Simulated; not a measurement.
## GaN (F-43m): modes against uniaxial strain along [001]

Aim: how do the optical modes of GaN (F-43m) shift and split under this strain?

Calculated with an electronic-structure code; DFT LDA, scalar-relativistic, plane waves, PAW; PAW set soft_1.

## (1) Starting point

It takes space group F-43m (No. 216, cubic). Conventional cell: a = 4.507 Å, b = 4.507 Å, c = 4.507 Å, α = 90.00°, β = 90.00°, γ = 90.00°. Nearest to N lie 4 Ga at 1.95 Å. Nearest to Ga lie 4 N at 1.95 Å. Farther neighbours and most contacts between anions are not listed.

Structure file:

```
N Ga
1.0
     0.00000    2.25350    2.25350
     2.25350    0.00000    2.25350
     2.25350    2.25350    0.00000
N Ga
1 1
Direct
  0.25000 0.25000 0.25000
  0.00000 0.00000 0.00000
```

## (2) Bringing the structure to rest

Harmonic phonons are second derivatives at a point where the forces vanish, and they are wanted at zero stress, so atoms and cell are relaxed first.

input.yaml

```yaml
crystal:
  lattice:
    - [0.0, 2.2535006075, 2.2535006075]
    - [2.2535006075, 0.0, 2.2535006075]
    - [2.2535006075, 2.2535006075, 0.0]
  atoms:
    - { symbol: "N", position: [0.25, 0.25, 0.25] }
    - { symbol: Ga, position: [0.0, 0.0, 0.0] }
kpoints:
  mp_grid: { grid: [10, 10, 10] }
hamiltonian:
  xc: lda
  pseudopotentials: { kind: paw, paw: { folder: soft_1 }, xc_functional: pbe }
scf:
  occupations: { method: gaussian, width: 0.02 }
output:
  forces: true
  stress: true
  eigenvalues: true
relax:
  adjacent_minimum: "off"
  f_tol: 0.005
  max_steps: 80
  cell: { stress_tol: 0.05 }
```

Command:

```bash
$ dft run input.yaml --threads 4 --pin off --max-ram 10240MiB --backend cpu --events-out ev --progress --plain --runs-dir out
```

Numbers of over 12 decimals in the logs are rounded to 6 here.

The log of the run:

```text
Engine: dft, aarch64-unknown-linux-gnu
Pseudopotentials: kind: paw
Pseudopotential: N, paw, valence charge 5, recommended cutoff 420 eV (normal), soft_1/N.paw
Pseudopotential: Ga, paw, valence charge 13, recommended cutoff 420 eV (normal), soft_1/Ga.paw
Functional definition: SPW92
  exchange = slater_x
  correlation = pw_c
Crystal: 2 atoms, lattice volume = 22.888 Å³
Basis set: ecut = 420 eV, 459 PW (Γ)
Bands: 13, of which v1, the nominal top of the filled ones, is band 9 counted from 1 (8 counted from 0)
Symmetry: 24 space group operations
Space group: F-43m (ITA 216), of the structure as read, at distance tolerance 2.8e-5 Å
k-points: 47 of 1000 (time reversal used)
Non-local potential: N, projectors of the file, l = 0: 2, l = 1: 2, l = 2: 1
Non-local potential: Ga, projectors of the file, l = 0: 2, l = 1: 2, l = 2: 3, l = 3: 1
PAW form: soft (Blöchl's): semilocal exchange-correlation on the pseudo side does not see the compensation charge
PAW frozen core: N, regenerated for the run's functional, and the local potential with it (the file was generated under x = pbe(κ = 0.804, μ = 0.219515), c = pbe(β = 0.066725))
PAW frozen core: Ga, regenerated for the run's functional, and the local potential with it (the file was generated under x = pbe(κ = 0.804, μ = 0.219515), c = pbe(β = 0.066725))
PAW one-centre angular grid: N, 110 points (default); XC on 64 Gauss nodes
PAW one-centre angular grid: Ga, 590 points (default); XC on 64 Gauss nodes
Initial density: superposition of atomic densities (chi_scale 0.1, normalization cell, long waves kept (reshape's long-wave potential 0.00 eV rms))
Initial wavefunctions: pseudopotential atomic-orbital guess
Functional: x = slater, c = lda
SCF iter   1: F=—  HF=-4082.668763 eV  |F-HF|=—  |Δ(HF+E_count)|=         —  Δρ=1.02e-1  dr2=2.07e0  ethr=3.10e-3  ⟨swp⟩=4.8  Hψ=3139  notcnv=0
preconditioner: auto → none  [insulator: Δε(μ)=2.582 eV  Ē_g=19.053 eV  σ=0.020 eV  W_gap=1.00  n_scr=8 (ndim 8)  ℏωp=32.9 eV  f_vac=0.000  D(μ)=0.00/eV (n_scr^D=0)  ε∞_Penn≈4.0]
SCF iter   2: F=—  HF=-4082.150932 eV  |F-HF|=—  |Δ(HF+E_count)|=   5.18e-1  Δρ=3.89e-2  dr2=2.88e-1  ethr=3.10e-3  ⟨swp⟩=2.6  Hψ=1415  notcnv=0
SCF iter   3: F=—  HF=-4082.079171 eV  |F-HF|=—  |Δ(HF+E_count)|=   7.18e-2  Δρ=1.14e-2  dr2=1.19e-2  ethr=1.60e-3  ⟨swp⟩=2.9  Hψ=1164  notcnv=0
SCF iter   4: F=—  HF=-4082.071535 eV  |F-HF|=—  |Δ(HF+E_count)|=   7.64e-3  Δρ=1.81e-3  dr2=3.04e-4  ethr=6.64e-5  ⟨swp⟩=2.0  Hψ=1273  notcnv=0
SCF iter   5: F=—  HF=-4082.071384 eV  |F-HF|=—  |Δ(HF+E_count)|=   1.51e-4  Δρ=2.82e-4  dr2=6.51e-6  ethr=1.69e-6  ⟨swp⟩=2.0  Hψ=1216  notcnv=0
SCF iter   6: F=—  HF=-4082.071387 eV  |F-HF|=—  |Δ(HF+E_count)|=   2.62e-6  Δρ=1.69e-5  dr2=3.23e-8  ethr=5.56e-10  ⟨swp⟩=3.6  Hψ=3086  notcnv=0
SCF iter   7: F=-4082.071387 eV  HF=-4082.071387 eV  |F-HF|=4.09e-12  |Δ(HF+E_count)|=   4.63e-9  Δρ=1.03e-6  dr2=9.94e-11  ethr=1.80e-10  ⟨swp⟩=1.9  Hψ=2061  notcnv=0
SCF 1 converged in 7 iterations: F = -4082.071387 eV  dr2 = 9.94e-11
  greatest PAW one-centre occupation: 0.996 electrons in one spin orbital (limit 2), on the Ga atom at site 1 (counted from 0), in its partial waves of l = 2
relax step   1: F+E_penalty+E_count = -4082.07138677 eV  Δ(F+E_penalty+E_count) = +0.000e0 eV  max|allowed force component| = 2.313e-17 eV/Å  Δτ_max = 0.0000 Å  P = -6.500 GPa  Ω = 22.888 Å³  (7 SCF iters, dr2 threshold 1.00e-7 eV, accepted)
Crystal: 2 atoms, lattice volume = 22.421 Å³
Basis set: ecut = 420 eV, 411 PW (Γ)
Initial density: handed on by an earlier stage of this run
Initial wavefunctions: those handed on with the density
iter 1 solved again at ethr=2.24e-5 eV; its pass at ethr=3.10e-3 eV (dr2=4.03e-3 eV) is discarded
SCF iter   1: F=—  HF=-4082.087159 eV  |F-HF|=—  |Δ(HF+E_count)|=         —  Δρ=4.12e-3  dr2=4.09e-3  ethr=2.24e-5  ⟨swp⟩=1.0  Hψ=3928  notcnv=0
preconditioner: auto → none  [insulator: Δε(μ)=1.904 eV  Ē_g=18.830 eV  σ=0.020 eV  W_gap=1.00  n_scr=8 (ndim 8)  ℏωp=33.3 eV  f_vac=0.000  D(μ)=0.00/eV (n_scr^D=0)  ε∞_Penn≈4.1]
SCF iter   2: F=—  HF=-4082.086101 eV  |F-HF|=—  |Δ(HF+E_count)|=   1.06e-3  Δρ=1.34e-3  dr2=4.96e-4  ethr=2.24e-5  ⟨swp⟩=2.7  Hψ=1027  notcnv=0
SCF iter   3: F=—  HF=-4082.085976 eV  |F-HF|=—  |Δ(HF+E_count)|=   1.25e-4  Δρ=3.72e-4  dr2=1.44e-5  ethr=2.75e-6  ⟨swp⟩=2.6  Hψ=979  notcnv=0
SCF iter   4: F=—  HF=-4082.085965 eV  |F-HF|=—  |Δ(HF+E_count)|=   1.11e-5  Δρ=1.07e-4  dr2=1.07e-6  ethr=8.00e-8  ⟨swp⟩=2.1  Hψ=958  notcnv=0
iter 5 did not close the SCF: its close was put off for the readings that it lacked (scf_convergence_deferred on its scf_iter line)
SCF iter   5: F=-4082.085965 eV  HF=-4082.085965 eV  |F-HF|=4.37e-9  |Δ(HF+E_count)|=   9.97e-8  Δρ=1.09e-5  dr2=9.02e-9  ethr=5.94e-9  ⟨swp⟩=2.1  Hψ=1029  notcnv=0
SCF iter   6: F=-4082.085965 eV  HF=-4082.085965 eV  |F-HF|=1.46e-11  |Δ(HF+E_count)|=   6.51e-9  Δρ=8.35e-7  dr2=8.46e-11  ethr=5.01e-11  ⟨swp⟩=1.1  Hψ=1938  notcnv=0
SCF 2 converged in 6 iterations: F = -4082.085965 eV  dr2 = 8.46e-11
relax step   2: F+E_penalty+E_count = -4082.08596511 eV  Δ(F+E_penalty+E_count) = -1.458e-2 eV  max|allowed force component| = 2.949e-17 eV/Å  Δτ_max = 0.0000 Å  P = -2.697 GPa  Ω = 22.421 Å³  energy of the carried Pulay correction = +1.081e-3 eV  (6 SCF iters, dr2 threshold 2.00e-7 eV, accepted)
Crystal: 2 atoms, lattice volume = 22.102 Å³
iter 1 solved again at ethr=1.11e-5 eV; its pass at ethr=3.10e-3 eV (dr2=2.00e-3 eV) is discarded
SCF iter   1: F=—  HF=-4082.089883 eV  |F-HF|=—  |Δ(HF+E_count)|=         —  Δρ=2.94e-3  dr2=2.04e-3  ethr=1.11e-5  ⟨swp⟩=1.4  Hψ=3579  notcnv=0
preconditioner: auto → none  [insulator: Δε(μ)=1.988 eV  Ē_g=18.939 eV  σ=0.020 eV  W_gap=1.00  n_scr=8 (ndim 8)  ℏωp=33.5 eV  f_vac=0.000  D(μ)=0.00/eV (n_scr^D=0)  ε∞_Penn≈4.1]
SCF iter   2: F=—  HF=-4082.089351 eV  |F-HF|=—  |Δ(HF+E_count)|=   5.32e-4  Δρ=9.57e-4  dr2=2.48e-4  ethr=1.11e-5  ⟨swp⟩=2.6  Hψ=1011  notcnv=0
SCF iter   3: F=—  HF=-4082.089289 eV  |F-HF|=—  |Δ(HF+E_count)|=   6.21e-5  Δρ=2.92e-4  dr2=8.83e-6  ethr=1.38e-6  ⟨swp⟩=2.9  Hψ=1004  notcnv=0
SCF iter   4: F=—  HF=-4082.089283 eV  |F-HF|=—  |Δ(HF+E_count)|=   5.86e-6  Δρ=8.23e-5  dr2=6.01e-7  ethr=4.90e-8  ⟨swp⟩=2.2  Hψ=974  notcnv=0
iter 5 did not close the SCF: its close was put off for the readings that it lacked (scf_convergence_deferred on its scf_iter line)
SCF iter   5: F=-4082.089283 eV  HF=-4082.089283 eV  |F-HF|=1.06e-9  |Δ(HF+E_count)|=   8.80e-8  Δρ=6.35e-6  dr2=3.17e-9  ethr=3.34e-9  ⟨swp⟩=2.0  Hψ=858  notcnv=0
SCF iter   6: F=-4082.089283 eV  HF=-4082.089283 eV  |F-HF|=1.07e-10  |Δ(HF+E_count)|=   1.98e-9  Δρ=8.26e-7  dr2=1.00e-10  ethr=1.76e-11  ⟨swp⟩=1.3  Hψ=1863  notcnv=0
SCF 3 converged in 6 iterations: F = -4082.089283 eV  dr2 = 1.00e-10
relax step   3: F+E_penalty+E_count = -4082.08928301 eV  Δ(F+E_penalty+E_count) = -3.318e-3 eV  max|allowed force component| = 3.701e-17 eV/Å  Δτ_max = 0.0000 Å  P = +0.160 GPa  Ω = 22.102 Å³  energy of the carried Pulay correction = +1.833e-3 eV  (6 SCF iters, dr2 threshold 2.00e-7 eV, accepted)
[...]
relax step   4: F+E_penalty+E_count = -4082.08924968 eV  Δ(F+E_penalty+E_count) = +3.333e-5 eV  max|allowed force component| = 1.156e-17 eV/Å  Δτ_max = 0.0000 Å  P = -0.004 GPa  Ω = 22.119 Å³  energy of the carried Pulay correction = +1.791e-3 eV  (6 SCF iters, dr2 threshold 6.44e-8 eV, accepted)
[...]
relax step   5: F+E_penalty+E_count = -4082.08780461 eV  Δ(F+E_penalty+E_count) = +1.445e-3 eV  max|allowed force component| = 3.469e-17 eV/Å  Δτ_max = 0.0000 Å  P = -0.107 GPa  Ω = 22.119 Å³  stress off target by 1.07e-1 GPa  SCF on the basis re-selected at this cell (its energy is not comparable with the rows above)  (6 SCF iters)
[...]
relax step   6: F+E_penalty+E_count = -4082.08783562 eV  Δ(F+E_penalty+E_count) = -3.101e-5 eV  max|allowed force component| = 3.469e-17 eV/Å  Δτ_max = 0.0000 Å  P = -0.001 GPa  Ω = 22.108 Å³  energy of the carried Pulay correction = +2.715e-5 eV  (6 SCF iters, dr2 threshold 2.85e-8 eV, accepted)
iter 1 solved again at ethr=2.05e-8 eV; its pass at ethr=3.10e-3 eV (dr2=3.69e-6 eV) is discarded
SCF iter   1: F=—  HF=-4082.087778 eV  |F-HF|=—  |Δ(HF+E_count)|=         —  Δρ=5.47e-6  dr2=9.89e-10  ethr=2.05e-8  ⟨swp⟩=3.2  Hψ=4954  notcnv=0
preconditioner: auto → none  [insulator: Δε(μ)=1.961 eV  Ē_g=18.927 eV  σ=0.020 eV  W_gap=1.00  n_scr=8 (ndim 8)  ℏωp=33.5 eV  f_vac=0.000  D(μ)=0.00/eV (n_scr^D=0)  ε∞_Penn≈4.1]
SCF iter   2: F=—  HF=-4082.087778 eV  |F-HF|=—  |Δ(HF+E_count)|=   5.01e-7  Δρ=2.81e-6  dr2=2.98e-10  ethr=5.50e-12  ⟨swp⟩=2.0  Hψ=1025  notcnv=0
SCF iter   3: F=—  HF=-4082.087778 eV  |F-HF|=—  |Δ(HF+E_count)|=  1.43e-10  Δρ=6.49e-7  dr2=2.23e-11  ethr=1.66e-12  ⟨swp⟩=2.2  Hψ=1009  notcnv=0
iter 4 did not close the SCF: its close was put off for the readings that it lacked (scf_convergence_deferred on its scf_iter line)
SCF iter   4: F=-4082.087778 eV  HF=-4082.087778 eV  |F-HF|=4.55e-13  |Δ(HF+E_count)|=  2.50e-11  Δρ=1.49e-7  dr2=1.39e-12  ethr=1.00e-12  ⟨swp⟩=2.0  Hψ=834  notcnv=0
iter 5 did not close the SCF: its close was put off for the readings that it lacked (scf_convergence_deferred on its scf_iter line)
SCF iter   5: F=-4082.087778 eV  HF=-4082.087778 eV  |F-HF|=4.55e-13  |Δ(HF+E_count)|=  1.82e-12  Δρ=1.31e-8  dr2=8.22e-15  ethr=1.00e-12  ⟨swp⟩=1.0  Hψ=611  notcnv=0
iter 6 did not close the SCF: its close was put off for the readings that it lacked (scf_convergence_deferred on its scf_iter line)
SCF iter   6: F=-4082.087778 eV  HF=-4082.087778 eV  |F-HF|=0.00e0  |Δ(HF+E_count)|=  4.55e-13  Δρ=1.38e-9  dr2=1.69e-16  ethr=1.00e-12  ⟨swp⟩=1.0  Hψ=611  notcnv=0
iter 7 did not close the SCF: its close was put off for the readings that it lacked (scf_convergence_deferred on its scf_iter line)
SCF iter   7: F=-4082.087778 eV  HF=-4082.087778 eV  |F-HF|=4.55e-13  |Δ(HF+E_count)|=  4.55e-13  Δρ=2.27e-10  dr2=5.52e-18  ethr=1.00e-12  ⟨swp⟩=1.0  Hψ=611  notcnv=0
SCF iter   8: F=-4082.087778 eV  HF=-4082.087778 eV  |F-HF|=4.55e-13  |Δ(HF+E_count)|=  4.55e-13  Δρ=3.47e-11  dr2=1.79e-19  ethr=1.00e-12  ⟨swp⟩=1.2  Hψ=1463  notcnv=0
SCF 7 converged in 8 iterations: F = -4082.087778 eV  dr2 = 1.79e-19
relax step   7: F+E_penalty+E_count = -4082.08777815 eV  Δ(F+E_penalty+E_count) = +5.747e-5 eV  max|allowed force component| = 5.320e-17 eV/Å  Δτ_max = 0.0000 Å  P = -0.001 GPa  Ω = 22.108 Å³  stress off target by 1.38e-3 GPa  SCF on the basis re-selected at this cell (its energy is not comparable with the rows above)  (8 SCF iters)
basis re-selected at this cell: Δ(F+E_penalty+E_count) = +5.747e-5 eV, ΔP = -0.001 GPa vs the last step (what re-selecting the basis moved, of the pressure what is left beyond the Pulay correction that the steps carried, after the strain that the cell walked since its last selection, with what the two solves' SCF thresholds leave and, on support functions, any second-order correction that the steps lacked; it is no m [...]
SCF converged after 8 iterations
Free energy (F): -4082.087778 eV
Harris-Foulkes:  -4082.087778 eV  (|F-HF|=4.55e-13)
Internal energy: -4082.087778 eV  (E = F + TS)
E sigma→0 (E₀):  -4082.087778 eV
Fermi energy:    10.786263 eV
--- Per-component energies (eV) ---
  E_band       = -4.800310
  E_kinetic    = 241.784932
  E_local      = -1390.188625  (includes V_loc(G=0)·N_el)
  E_nonlocal   = -51.791858
  E_hartree    = 883.352143
  E_xc         = -121.845786
  E_vxc        = -131.438246  (∫ρ·V_xc dr)
  E_paw        = -2039.317283  (= ΣΔE_a)
  E_vpaw       = -439.871437  (= ΣTr[D̂ρ^β])
  E_aug_tail   = 0.000639  (compensation charges beyond the density's cutoff)
  E_ewald      = -1605.890464
  E_core_change = 1.808525  (= ΣΔE_core)
  E_smearing   = -0.000000  (= −TS)
  E_closure    = 0.000000  (closes the sum)
  Σ components = -4082.087778   (vs F -4082.087778, Δ=0.00e0)
--- Forces (eV/Å), atoms counted from 1 ---
  atom   1  N     -0.00000000    -0.00000000    -0.00000000
  atom   2  Ga     0.00000000     0.00000000    -0.00000000
  max |Σ_I F_I| component: 1.02e-16 eV/Å
--- Stress (GPa, compression-positive) ---
       -0.001384       0.000000      -0.000000
        0.000000      -0.001384       0.000000
       -0.000000       0.000000      -0.001384
  P = ⅓ Tr σ = -0.0014 GPa (-0.014 kbar)
--- Band table (eV; the first three rows and the last of 47) ---
  k-point 0: bands = [... 5 lower, -3.4683, 9.8055, 9.8055, 9.8055, 11.7668, 20.1474, 20.1474, 20.1474]
  k-point 1: bands = [... 5 lower, -3.4698, 8.7244, 9.6920, 9.6920, 12.5799, 19.6436, 20.3182, 20.3182]
  k-point 2: bands = [... 5 lower, -3.4687, 6.8628, 9.4143, 9.4143, 13.6387, 18.8623, 20.5904, 20.5904]
  k-point 46: bands = [... 5 lower, -1.3030, 3.8369, 6.0209, 6.0263, 15.6019, 18.1657, 20.6834, 20.9635]
--- Relaxed structure (5 steps of the walk, 5 accepted, 2 SCFs on fresh bases) ---
  F+E_penalty+E_count = -4082.08777815 eV   max|allowed force component| = 5.320e-17 eV/Å   (the final SCF, on the basis selected at the relaxed cell)
  cell:  # Å, volume = 22.1077 Å³
    - [0, 2.227603, 2.227603]
    - [2.227603, 0, 2.227603]
    - [2.227603, 2.227603, 0]
  atoms:
    - { symbol: N, position: [0.25, 0.25, 0.250000] }
    - { symbol: Ga, position: [0, 0, 0] }
```

Run time: 4.2 s. Hardware: 4 threads of Arm Neoverse V1, shared host; peak memory 0.31 GiB; 14 s of CPU time.

Step by step:

```tsv
step	energy less that of the first step (eV)	largest force component (eV/Å)	pressure (GPa)	volume (Å³)
1	0.0000	0.0000	-6.50	22.89
2	-0.0146	0.0000	-2.70	22.42
3	-0.0179	0.0000	0.16	22.10
4	-0.0179	0.0000	0.00	22.12
5*	-0.0164	0.0000	-0.11	22.12
6	-0.0164	0.0000	0.00	22.11
7*	-0.0164	0.0000	0.00	22.11
```

Relaxation steps marked * repeat the geometry before them on a plane-wave basis chosen anew for their cell, so energy and pressure can jump there.

The run keeps the 24 symmetry operations that it works with, so distortions that break them were not tested.

```tsv
conventional cell, symmetrised	before	after	change
a (Å)	4.507	4.455	-1.1 %
b (Å)	4.507	4.455	-1.1 %
c (Å)	4.507	4.455	-1.1 %
volume (Å³/atom)	11.44	11.05	-3.4 %
```

The relaxed structure:

```cif
data_structure
_symmetry_space_group_name_H-M 'P 1'
_symmetry_Int_Tables_number 1
_cell_length_a 3.1503
_cell_length_b 3.1503
_cell_length_c 3.1503
_cell_angle_alpha 60.000
_cell_angle_beta 60.000
_cell_angle_gamma 60.000
_cell_volume 22.11
loop_
_atom_site_label
_atom_site_type_symbol
_atom_site_fract_x
_atom_site_fract_y
_atom_site_fract_z
_atom_site_occupancy
N1 N 0.25000 0.25000 0.25000 1
Ga2 Ga 0.00000 0.00000 0.00000 1
```

This step gave:

| Property | Result |
| --- | --- |
| pressure | -0.001384 GPa |
| gap on the k-mesh | 1.961 eV |
| volume per atom | 11.05 Å³ |

In this step the volume went from 11.44 to 11.05 Å³/atom.

## (3) Tight relaxation

Phonons need small forces and stress, so the relaxation is finished with tight tolerances on 12×12×12 k points.

input.yaml, the sections that differ from step 2:

```yaml
crystal:
  lattice:
    - [0.0, 2.2276025128, 2.2276025128]
    - [2.2276025128, 0.0, 2.2276025128]
    - [2.2276025128, 2.2276025128, 0.0]
  atoms:
    - { symbol: "N", position: [0.25, 0.25, 0.25] }
    - { symbol: Ga, position: [0.0, 0.0, 0.0] }
kpoints:
  mp_grid: { grid: [12, 12, 12] }
scf:
  occupations: { method: fixed }
relax:
  adjacent_minimum: "off"
  f_tol: 0.001
  max_steps: 60
  cell: { stress_tol: 0.01 }
# hamiltonian, output: as in step 2
```

The log of the run:

```text
[...]
Crystal: 2 atoms, lattice volume = 22.108 Å³
Basis set: ecut = 420 eV, 411 PW (Γ)
Bands: 13, of which v1, the nominal top of the filled ones, is band 9 counted from 1 (8 counted from 0)
Symmetry: 24 space group operations
[...]
k-points: 72 of 1728 (time reversal used)
[...]
k-point 71: bands = [... 5 lower, -1.2721, 3.8936, 5.9120, 5.9422, 15.9946, 18.3826, 20.2309, 20.8609]
--- Relaxed structure (1 steps of the walk, 1 accepted, 1 SCFs on fresh bases) ---
[...]
cell:  # Å, volume = 22.1077 Å³
    - [0.0, 2.2276025128, 2.2276025128]
    - [2.2276025128, 0.0, 2.2276025128]
    - [2.2276025128, 2.2276025128, 0.0]
  atoms:
    - { symbol: N, position: [0.25, 0.25, 0.25] }
    - { symbol: Ga, position: [0.0, 0.0, 0.0] }
[key lines of the parts left out:]
SCF converged after 5 iterations
Free energy (F): -4082.087848 eV
Fermi energy:    9.805454 eV
P = ⅓ Tr σ = -0.0007 GPa (-0.007 kbar)
```

Run time: 1.7 s. Hardware: 4 threads; peak memory 0.31 GiB.

Little changed from the start: no atom moved by 0.005 Å and no cell edge by 0.1 %.

This step gave:

| Property | Result |
| --- | --- |
| pressure | -7.36e-4 GPa |

The forces vanish by symmetry and the pressure is -0.001 GPa, within the tolerances set. The cell now holds 11.05 Å³/atom.

(Part 1 of 3 ends here.)

[Logs are printed without paths, hosts, clocks, repeated set-up lines and the standing remarks that a program may print on its own settings, such as how far it seeks lower states.]

[Hosts, paths, dates, database ids (printed as entryN), source tags and the programs' standing remarks are cut or masked in the printed files.]
